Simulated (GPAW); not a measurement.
# Near-edge structure at the Ti K edge of TiSe2 (P-3m1)

Aim: the near-edge shape at the Ti K edge of TiSe2 (P-3m1), and what the core hole does to it.

Main program and level: GPAW 26.7.0; X-ray absorption from dipole matrix elements to empty bands, plane-wave PAW PBE.

## Step 1: Starting point

Symmetry: P-3m1, No. 164, trigonal system. The conventional cell has a = 3.536 Å, b = 3.536 Å, c = 6.004 Å, α = 90.00°, β = 90.00°, γ = 120.00°. Nearest to Se lie 3 Ti at 2.55 Å. Nearest to Ti lie 6 Se at 2.55 Å. Farther neighbours and most contacts between anions are not listed.

Coordinates:

```xyz
3
Lattice="3.5360 0.0000 0.0000 -1.7680 3.0623 0.0000 0.0000 0.0000 6.0040" Properties=species:S:1:pos:R:3 pbc="T T T"
Se    1.7680    1.0208    4.4718
Se    0.0000    2.0415    1.5322
Ti    0.0000    0.0000    0.0000
```

## Step 2: Ground state of the crystal

The ground state comes first: it tells whether the system has a gap, which decides how the excited electron is treated.

Input file scf.py:

```python
import numpy as np
from ase import Atoms
from ase.parallel import parprint, paropen
from gpaw import GPAW, PW, FermiDirac, Mixer, MixerDif, setup_paths
from gpaw.test import gen
setup_paths.insert(0, '.')
gen('Ti', name='nch1s', xcname='PBE', corehole=(1, 0, 0), write_xml=True)
from gpaw.mpi import world
world.barrier()

atoms = Atoms('Se2Ti',
    cell=[[3.536, 0, 0],
     [-1.768, 3.06226583, 0],
     [0, 0, 6.004]],
    scaled_positions=[[0.66666667, 0.33333333, 0.7448],
     [0.33333333, 0.66666667, 0.2552],
     [0, 0, 0]],
    pbc=True)
atoms.calc = calc = GPAW(legacy_gpaw=True, mode=PW(430), xc='PBE', setups={2: 'nch1s'},
    kpts={'size': (8, 8, 4), 'gamma': True}, occupations=FermiDirac(0.05),
    charge=0, mixer=Mixer(0.1, 5, 50), maxiter=150,
    convergence={'density': 0.0001}, txt='scf.txt')
energy = atoms.get_potential_energy() + calc.get_reference_energy()
ef = calc.get_fermi_level()
out = dict(energy=energy, fermi=ef, forces=atoms.get_forces().tolist())
parprint(f'all-electron energy {energy:.4f} eV, Fermi level {ef:.4f} eV')
ev = np.array([[calc.get_eigenvalues(k, s) for k in range(len(calc.get_ibz_k_points()))] for s in range(calc.get_number_of_spins())])
out['homo'], out['lumo'], out['counts'] = ev[ev < ef].max(), ev[ev > ef].min(), sorted(set((ev < ef).sum((0, 2)).tolist()))
out['filled'] = (ev[:, 0] < ef).sum(1).tolist()
import json
with paropen('out.json', 'w') as f:
    json.dump(out, f)
```

Command:

```console
OMP_NUM_THREADS=1 mpirun -n 4 gpaw python scf.py
```

Numbers of over 12 decimals in the logs are rounded to 6 here.

Log:

```text
Input parameters:
  convergence: {density: 0.0001}
  kpts: {gamma: True,
         size: (8, 8, 4)}
  maxiter: 150
  mixer: {backend: pulay,
          beta: 0.1,
          method: separate,
          nmaxold: 5,
          weight: 50}
  mode: {ecut: 430.0,
         name: pw}
  occupations: {fixmagmom: False,
                name: fermi-dirac,
                width: 0.05}
  setups: {2: nch1s}
  xc: PBE

Initialize ...

[... PAW data sets ...]

Reference energy: -155431.079010  # eV

Spin-paired calculation

[... convergence settings ...]
Symmetries present (total): 8
  [... symmetry matrices ...]

256 k-points: 8 x 8 x 4 Monkhorst-Pack grid + [1/16,1/16,1/8]
50 k-points in the irreducible part of the Brillouin zone
       k-points in crystal coordinates                weights
   0:     0.00000000    0.00000000    0.00000000          1/256
   1:     0.00000000    0.00000000    0.25000000          2/256
   2:     0.00000000    0.00000000    0.50000000          1/256
   3:     0.12500000    0.00000000   -0.25000000          6/256
   4:     0.12500000    0.00000000    0.00000000          6/256
   5:     0.12500000    0.00000000    0.25000000          6/256
   6:     0.12500000    0.00000000    0.50000000          6/256
   7:     0.12500000    0.12500000    0.00000000          6/256
   8:     0.12500000    0.12500000    0.25000000          8/256
   9:     0.12500000    0.12500000    0.50000000          6/256
          ...
  49:     0.50000000    0.50000000    0.50000000          3/256

Wave functions: Plane wave expansion
  Cutoff energy: 430.000 eV
  Number of coefficients (min, max): 1287, 1335
  Pulay-stress correction: 0.000000 eV/Ang^3 (de/decut=0.000000)
  Using FFTW library
  Wavefunction extrapolation:
    Improved wavefunction reuse through dual PAW basis

Occupation numbers: Fermi-Dirac:
  width: 0.0500  # eV

Eigensolver
   Davidson(niter=2)

Densities:
  Coarse grid: 18*18*30 grid
  Fine grid: 36*36*60 grid
  Total Charge: 0.000000

Density mixing:
  Method: separate
  Backend: pulay
  Linear mixing parameter: 0.1
  old densities: 5
  Width of damping distribution: 1.1
  Damping of long wavelength oscillations: 50

[... Hamiltonian set-up ...]
Number of atoms: 3
Number of atomic orbitals: 21
Number of bands in calculation: 19
Number of valence electrons: 24
Bands to converge: occupied

... initialized

Initializing position-dependent things.

Density initialized from atomic densities
Creating initial wave functions:
  19 bands from LCAO basis set

            Se

         Se

       Ti

Atomic positions and initial magnetic moments

Positions:
   0 Se     1.768000    1.020755    4.471779    ( 0.0000,  0.0000,  0.0000)
   1 Se    -0.000000    2.041511    1.532221    ( 0.0000,  0.0000,  0.0000)
   2 Ti     0.000000    0.000000    0.000000    ( 0.0000,  0.0000,  0.0000)

Unit cell:
           periodic     x           y           z      points  spacing
  1. axis:    yes    3.536000    0.000000    0.000000    18     0.1701
  2. axis:    yes   -1.768000    3.062266    0.000000    18     0.1701
  3. axis:    yes    0.000000    0.000000    6.004000    30     0.2001

  Lengths:   3.536000   3.536000   6.004000
  Angles:   90.000000  90.000000 120.000000

Effective grid spacing dv^(1/3) = 0.1884

iter:   1   -17.305826
iter:   2   -17.101488   -2.04  -1.21
iter:   3   -16.990601   -2.46  -1.30
iter:   4   -16.937377   -2.17  -1.40
iter:   5   -16.999662   -2.18  -1.66
iter:   6   -16.949214   -2.43  -1.87
iter:   7   -16.949443   -3.75  -2.77
iter:   8   -16.949271c  -4.17  -2.82
iter:   9   -16.949047c  -4.89  -3.01
iter:  10   -16.949002c  -5.29  -3.40
iter:  11   -16.948990c  -6.42  -3.74
iter:  12   -16.948975c  -6.57  -3.82
iter:  13   -16.948978c  -7.18  -4.15c
iter:  14   -16.948978c  -7.83c -4.55c

Converged after 14 iterations.

Dipole moment: (-0.000000, 0.000000, -0.000000) |e|*Ang

Energy contributions relative to reference atoms: (reference = -155431.079010)

Kinetic:        +25.179622
Potential:      -26.063550
External:        +0.000000
XC:             -15.971824
Entropy (-ST):   -0.008247
Local:           -0.089103
SIC:             +0.000000
--------------------------
Free energy:    -16.953102
Extrapolated:   -16.948978

Showing only first 2 kpts
 Kpt  Band  Eigenvalues  Occupancy
  0    10      6.78864    0.00044
  0    11      6.80245    0.00034
  0    12      6.82610    0.00021
  0    13      6.83010    0.00019

  1    10      6.67450    0.00433
  1    11      6.71043    0.00211
  1    12      6.79876    0.00036
  1    13      6.82504    0.00021

Fermi level: 6.36780

No gap
No difference between direct/indirect transitions

Forces in eV/Ang:
  0 Se    0.00000    0.01969   -0.10504
  1 Se   -0.00000   -0.01969    0.10504
  2 Ti    0.00000   -0.00000    0.00000
Scalar-relativistic atomic PBE calculation for Ti (Titanium, Z=22)
Core hole in 1s state (1s occupation: 2.0)
600 radial gridpoints.
|------------------------------------------------|
|------------------------------------------------|
[... the atom generator's iteration count ...]

Energy contributions:
-------------------------
Kinetic:     +860.511654
XC:           -41.917692
Potential:  -1672.060769
-------------------------
Total:       -853.466807

state      eigenvalue         ekin         rmax
-----------------------------------------------
1s^2.0 :  -178.884102   236.117456        0.046
2s^2.0 :   -19.728922    40.906723        0.269
2p^6.0 :   -16.326572    39.665249        0.220
3s^2.0 :    -2.301366     8.380954        0.869
3p^6.0 :    -1.428160     7.112963        0.902
3d^2.0 :    -0.156485     3.683416        0.981
4s^2.0 :    -0.164137     0.832643        2.921
4p^0.0 :    -0.053893     0.437167        3.813
-----------------------------------------------
(units: Bohr and Hartree)

Generating PAW setup
Kinetic energy of the core from tauc = 796.397006
Cutoffs:
rc(s)=2.400
rc(p)=2.000
rc(d)=2.000
rc(vbar)=1.800
rc(comp)=2.300
rc(nct)=2.400

Kinetic energy of the core states: 792.039849
Charge: 0.0
Core electrons: 10.0
Valence electrons: 12.0
Pseudo-core charge: 0.000001
Shape function alpha=1.890
Pseudo-electron charge 6.356241
state    eigenvalue         norm
--------------------------------
3s(2) :    -2.301366     0.296262
4s(2) :    -0.164137     0.992018
3p(6) :    -1.428160     0.433832
4p(0) :    -0.053893     0.982293
3d(2) :    -0.156485     0.588344
*d    :     0.843515
--------------------------------

Diagonalizing with gridspacing h=0.050

state   all-electron     PAW
-------------------------------
3s:      -2.301366    -2.301666
3p:      -1.428160    -1.428851
3d:      -0.156485    -0.156983
*f:                    0.063889
-------------------------------
all-electron energy -155448.0280 eV, Fermi level 6.3678 eV
```

It took 10 s on 4 MPI ranks of Arm Neoverse V1, shared host; peak memory 0.18 GiB; 41 s of CPU time.

The mesh shows no gap, so the system is treated as a metal and the core electron is put at the Fermi level (neutral cell).

## Step 3: Spectrum without a core hole, Ti atom 3

This cheap baseline ignores the attraction of the hole: it shows the absorber's empty states as they are in the ground state. The data set with a hole of occupation 0 only carries the core orbital.

The absorber has 6 Se at 2.55 Å (octahedral, site symmetry -3m).

Input file xas.py:

```python
import numpy as np
from ase import Atoms
from ase.parallel import parprint, paropen
from gpaw import GPAW, PW, FermiDirac, Mixer, MixerDif, setup_paths
from gpaw.test import gen
setup_paths.insert(0, '.')
gen('Ti', name='nch1s', xcname='PBE', corehole=(1, 0, 0), write_xml=True)
from gpaw.mpi import world
world.barrier()

atoms = Atoms('Se2Ti',
    cell=[[3.536, 0, 0],
     [-1.768, 3.06226583, 0],
     [0, 0, 6.004]],
    scaled_positions=[[0.66666667, 0.33333333, 0.7448],
     [0.33333333, 0.66666667, 0.2552],
     [0, 0, 0]],
    pbc=True)
atoms.calc = calc = GPAW(legacy_gpaw=True, mode=PW(430), xc='PBE', setups={2: 'nch1s'},
    kpts={'size': (11, 11, 6), 'gamma': True}, occupations=FermiDirac(0.1),
    charge=0, mixer=Mixer(0.1, 5, 50), maxiter=150,
    convergence={'density': 0.0001}, txt='scf.txt')
energy = atoms.get_potential_energy() + calc.get_reference_energy()
ef = calc.get_fermi_level()
out = dict(energy=energy, fermi=ef, forces=atoms.get_forces().tolist())
parprint(f'all-electron energy {energy:.4f} eV, Fermi level {ef:.4f} eV')
ev = np.array([[calc.get_eigenvalues(k, s) for k in range(len(calc.get_ibz_k_points()))] for s in range(calc.get_number_of_spins())])
out['homo'], out['lumo'], out['counts'] = ev[ev < ef].max(), ev[ev > ef].min(), sorted(set((ev < ef).sum((0, 2)).tolist()))
out['filled'] = (ev[:, 0] < ef).sum(1).tolist()

from ase.units import Ha
from gpaw.xas import dipole_matrix_elements
nb = int(calc.get_number_of_electrons() / 2) + 47
top, nb = nb, nb + 8 + nb // 12
nscf = calc.fixed_density(kpts={'size': (6, 6, 3), 'gamma': True}, nbands=nb,
    convergence={'bands': top, 'eigenstates': 1e-5}, maxiter=60, txt='nscf.txt')
cell = atoms.cell.array
ops = [cell.T @ U.T @ np.linalg.inv(cell.T) for U in nscf.wfs.kd.symmetry.op_scc]
E = np.arange(-25, 34, 0.1)
fwhm = np.interp(E, [4, 25], [0.94, 3.5])
Y, X, zero, highest = 0, 0, 1e9, 1e9
for spin in range(nscf.get_number_of_spins()):
    wfs = nscf.wfs
    A = dipole_matrix_elements(wfs.setups[2])
    eps = np.zeros((wfs.kd.nibzkpts, nb))
    d = np.zeros((3, A.shape[1], wfs.kd.nibzkpts, nb), complex)
    for kpt in wfs.kpt_u:
        if kpt.s == spin and 2 in kpt.P_ani:
            eps[kpt.k] = kpt.eps_n * Ha
            d[:, :, kpt.k] = (kpt.weight * wfs.nspins / 2) ** 0.5 * np.inner(A, kpt.P_ani[2])
    world.sum(eps)
    world.sum(d)
    T = np.einsum('amkn,bmkn->abkn', d, d.conj()).real
    T = sum(np.einsum('ai,ijkn,bj->abkn', R, T, R) for R in ops) / len(ops)
    empty = eps > ef
    zero, highest = min(zero, eps[empty].min()), min(highest, eps[:, top - 1].min())
    lines = [(eps, T, empty)] if spin == 0 else lines + [(eps, T, empty)]
for eps, T, empty in lines:
    f = np.einsum('aakn->akn', T).reshape(3, -1)
    x = eps.ravel() - zero
    w = np.interp(x, E, fwhm) / 2.35482
    g = np.exp(-0.5 * ((E[:, None] - x) / w) ** 2) / (w * (2 * np.pi) ** 0.5)
    Y = Y + (f * empty.ravel()) @ g.T
    X = X + (f * ~empty.ravel()) @ g.T
out.update(E=E.round(2).tolist(), xas=Y.tolist(), xes=X.tolist(), zero=zero, valid=highest - zero, nk=len(eps), nb=nb)
for i in range(0, len(E), 10):
    parprint(f'{E[i]:7.2f}', *(f'{v:10.3e}' for v in Y[:, i]))
import json
with paropen('out.json', 'w') as f:
    json.dump(out, f)
```

Command:

```console
OMP_NUM_THREADS=1 mpirun -n 4 gpaw python xas.py
```

Log:

```text
Input parameters:
  convergence: {density: 0.0001}
  kpts: {gamma: True,
         size: (11, 11, 6)}
  maxiter: 150
  mixer: {backend: pulay,
          beta: 0.1,
          method: separate,
          nmaxold: 5,
          weight: 50}
  mode: {ecut: 430.0,
         name: pw}
  occupations: {fixmagmom: False,
                name: fermi-dirac,
                width: 0.1}
  setups: {2: nch1s}
  xc: PBE

Initialize ...

[...]
*d    :     0.843515
--------------------------------

Diagonalizing with gridspacing h=0.050

state   all-electron     PAW
-------------------------------
3s:      -2.301366    -2.301666
3p:      -1.428160    -1.428851
3d:      -0.156485    -0.156983
*f:                    0.063889
-------------------------------
all-electron energy -155448.0323 eV, Fermi level 6.3144 eV
[...]
32.00  4.260e-07  4.651e-07  4.960e-07
  33.00  3.578e-07  3.830e-07  5.081e-07
[key lines of the parts left out:]
Converged after 15 iterations.
Dipole moment: (-0.000000, 0.000000, -0.000000) |e|*Ang
Free energy:    -16.967257
Fermi level: 6.31445
```

Elapsed: 30 s, on 4 MPI ranks; peak memory 0.22 GiB; 2 min of CPU time.

The Ti K spectrum, Ti atom 3, no core hole (energy from the lowest empty level; intensity scaled to a mean of 1 over the first 20 eV; polarised curves are means over the symmetry-equivalent atoms):

| E (eV) | isotropic | ε ⊥ c | ε ∥ c |
| --- | --- | --- | --- |
| -2.0 | 0.00 | 0.00 | 0.00 |
| -1.4 | 0.00 | 0.00 | 0.00 |
| -0.8 | 0.00 | 0.00 | 0.00 |
| -0.2 | 0.03 | 0.04 | 0.02 |
| 0.4 | 0.14 | 0.19 | 0.05 |
| 1.0 | 0.25 | 0.36 | 0.03 |
| 1.6 | 0.26 | 0.36 | 0.04 |
| 2.2 | 0.12 | 0.15 | 0.06 |
| 2.8 | 0.12 | 0.13 | 0.10 |
| 3.4 | 0.11 | 0.13 | 0.07 |
| 4.0 | 0.03 | 0.04 | 0.02 |
| 4.6 | 0.04 | 0.05 | 0.02 |
| 5.2 | 0.17 | 0.20 | 0.11 |
| 5.8 | 0.51 | 0.57 | 0.39 |
| 6.4 | 0.81 | 0.86 | 0.73 |
| 7.0 | 1.10 | 1.06 | 1.18 |
| 7.6 | 1.47 | 1.45 | 1.52 |
| 8.2 | 1.69 | 1.73 | 1.61 |
| 8.8 | 2.03 | 2.09 | 1.89 |
| 9.4 | 2.29 | 2.38 | 2.13 |
| 10.0 | 2.24 | 2.39 | 1.92 |
| 10.6 | 1.91 | 2.13 | 1.48 |
| 11.2 | 1.42 | 1.52 | 1.21 |
| 11.8 | 1.02 | 0.94 | 1.18 |
| 12.4 | 0.91 | 0.74 | 1.25 |
| 13.0 | 1.01 | 0.84 | 1.34 |
| 13.6 | 1.13 | 1.02 | 1.34 |
| 14.2 | 1.18 | 1.12 | 1.29 |
| 14.8 | 1.20 | 1.14 | 1.32 |
| 15.4 | 1.24 | 1.14 | 1.45 |
| 16.0 | 1.29 | 1.18 | 1.52 |
| 16.6 | 1.30 | 1.23 | 1.45 |
| 17.2 | 1.26 | 1.25 | 1.29 |
| 17.8 | 1.22 | 1.25 | 1.16 |
| 18.4 | 1.19 | 1.23 | 1.12 |
| 19.0 | 1.19 | 1.23 | 1.12 |
| 19.6 | 1.20 | 1.22 | 1.14 |
| 20.2 | 1.21 | 1.22 | 1.18 |
| 20.8 | 1.24 | 1.24 | 1.23 |
| 21.4 | 1.27 | 1.26 | 1.29 |
| 22.0 | 1.29 | 1.28 | 1.32 |
| 22.6 | 1.28 | 1.26 | 1.31 |
| 23.2 | 1.23 | 1.22 | 1.24 |
| 23.8 | 1.16 | 1.18 | 1.13 |
| 24.4 | 1.11 | 1.16 | 1.02 |
| 25.0 | 1.09 | 1.16 | 0.96 |
| 25.6 | 1.11 | 1.19 | 0.94 |
| 26.2 | 1.12 | 1.20 | 0.98 |
| 26.8 | 1.12 | 1.17 | 1.03 |
| 27.4 | 1.09 | 1.11 | 1.05 |
| 28.0 | 1.05 | 1.05 | 1.05 |
| 28.6 | 1.02 | 1.02 | 1.03 |
| 29.2 | 1.02 | 1.03 | 1.00 |
| 29.8 | 1.04 | 1.06 | 0.99 |
| 30.4 | 1.06 | 1.10 | 1.00 |
| 31.0 | 1.08 | 1.10 | 1.04 |
| 31.6 | 1.06 | 1.05 | 1.08 |

Main maxima below 30 eV (height): 1.3 eV (0.28), 9.6 eV (2.31), 16.4 eV (1.31) and 22.1 eV (1.29). A K edge sees empty p states. The first eV above the zero hold little dipole weight, as the lowest empty bands are of d character; the main edge, of 4p character, rises through 0.6 near 6 eV above the zero.

The same matrix elements for filled bands give the Ti K emission of Ti atom 3 (ground-state approximation; energy from the lowest empty level, largest value 1):

| E (eV) | emission |
| --- | --- |
| -24.00 | 0.00 |
| -23.25 | 0.00 |
| -22.50 | 0.00 |
| -21.75 | 0.00 |
| -21.00 | 0.00 |
| -20.25 | 0.00 |
| -19.50 | 0.00 |
| -18.75 | 0.00 |
| -18.00 | 0.00 |
| -17.25 | 0.00 |
| -16.50 | 0.00 |
| -15.75 | 0.00 |
| -15.00 | 0.00 |
| -14.25 | 0.01 |
| -13.50 | 0.14 |
| -12.75 | 0.63 |
| -12.00 | 0.46 |
| -11.25 | 0.02 |
| -10.50 | 0.00 |
| -9.75 | 0.00 |
| -9.00 | 0.00 |
| -8.25 | 0.00 |
| -7.50 | 0.00 |
| -6.75 | 0.00 |
| -6.00 | 0.00 |
| -5.25 | 0.10 |
| -4.50 | 0.71 |
| -3.75 | 0.72 |
| -3.00 | 0.88 |
| -2.25 | 0.95 |
| -1.50 | 0.86 |
| -0.75 | 0.49 |
| 0.00 | 0.07 |
| 0.75 | 0.00 |
| 1.50 | 0.00 |
| 2.25 | 0.00 |
| 3.00 | 0.00 |

Emission maxima: -12.4 eV (0.75), -4.2 eV (0.86) and -2.6 eV (1.00).

## Step 4: Reference energy of the supercell

The photon energy needs a difference of total energies, so the cell and mesh of the coming hole run are first run without a hole.

Edit scf.py of step 2 so:

```diff
@@ -10,12 +10,21 @@
 
-atoms = Atoms('Se2Ti',
-    cell=[[3.536, 0, 0],
-     [-1.768, 3.06226583, 0],
-     [0, 0, 6.004]],
-    scaled_positions=[[0.66666667, 0.33333333, 0.7448],
-     [0.33333333, 0.66666667, 0.2552],
-     [0, 0, 0]],
+atoms = Atoms('Se8Ti4',
+    cell=[[-1.768, -3.06226583, -6.004],
+     [1.768, 3.06226583, -6.004],
+     [7.072, 0, 0]],
+    scaled_positions=[[0.46093333, 0.79426667, 0.16666667],
+     [0.96093333, 0.29426667, 0.16666667],
+     [0.46093333, 0.79426667, 0.66666667],
+     [0.96093333, 0.29426667, 0.66666667],
+     [0.53906667, 0.20573333, 0.83333333],
+     [0.03906667, 0.70573333, 0.83333333],
+     [0.53906667, 0.20573333, 0.33333333],
+     [0.03906667, 0.70573333, 0.33333333],
+     [0, 0, 0],
+     [0.5, 0.5, 0],
+     [0, 0, 0.5],
+     [0.5, 0.5, 0.5]],
     pbc=True)
-atoms.calc = calc = GPAW(legacy_gpaw=True, mode=PW(430), xc='PBE', setups={2: 'nch1s'},
-    kpts={'size': (8, 8, 4), 'gamma': True}, occupations=FermiDirac(0.05),
+atoms.calc = calc = GPAW(legacy_gpaw=True, mode=PW(430), xc='PBE', setups={8: 'nch1s'},
+    kpts={'size': (3, 3, 3), 'gamma': True}, occupations=FermiDirac(0.1),
     charge=0, mixer=Mixer(0.1, 5, 50), maxiter=150,
```

Command:

```console
OMP_NUM_THREADS=1 mpirun -n 4 gpaw python scf.py
```

Log:

```text
Input parameters:
  convergence: {density: 0.0001}
  kpts: {gamma: True,
         size: (3, 3, 3)}
  maxiter: 150
  mixer: {backend: pulay,
          beta: 0.1,
          method: separate,
          nmaxold: 5,
          weight: 50}
  mode: {ecut: 430.0,
         name: pw}
  occupations: {fixmagmom: False,
                name: fermi-dirac,
                width: 0.1}
  setups: {8: nch1s}
  xc: PBE

Initialize ...

[...]
4s(2) :    -0.164137     0.992018
3p(6) :    -1.428160     0.433832
4p(0) :    -0.053893     0.982293
3d(2) :    -0.156485     0.588344
*d    :     0.843515
--------------------------------

Diagonalizing with gridspacing h=0.050

state   all-electron     PAW
-------------------------------
3s:      -2.301366    -2.301666
3p:      -1.428160    -1.428851
3d:      -0.156485    -0.156983
*f:                    0.063889
-------------------------------
all-electron energy -621792.0289 eV, Fermi level 6.3254 eV
[key lines of the parts left out:]
Converged after 15 iterations.
Dipole moment: (-0.000000, -0.000000, -0.000000) |e|*Ang
Free energy:    -67.778972
Fermi level: 6.32537
```

Run time: 46 s. Hardware: 4 MPI ranks; peak memory 0.3 GiB.

Reference energy: -621792.029 eV with the cores included.

[end of part 1 of 3]

[Banner, clock and machine lines of the logs are left out without a mark of their own.]

[Logs are printed without paths, hosts, clocks, repeated set-up lines and the standing remarks that a program may print on its own settings, such as how far it seeks lower states.]

[Hosts, paths, dates, database ids (printed as entryN), source tags and the programs' standing remarks are cut or masked in the printed files.]

[Lists of maxima count a maximum above −3 eV only where it reaches 4 % of the highest in the window and stands out from its surroundings by 2 % of it (1.5 % where it reaches 55 %); shoulders and weaker maxima are passed over, and of the rest the first, up to two pre-edge ones and the few strongest are named.]
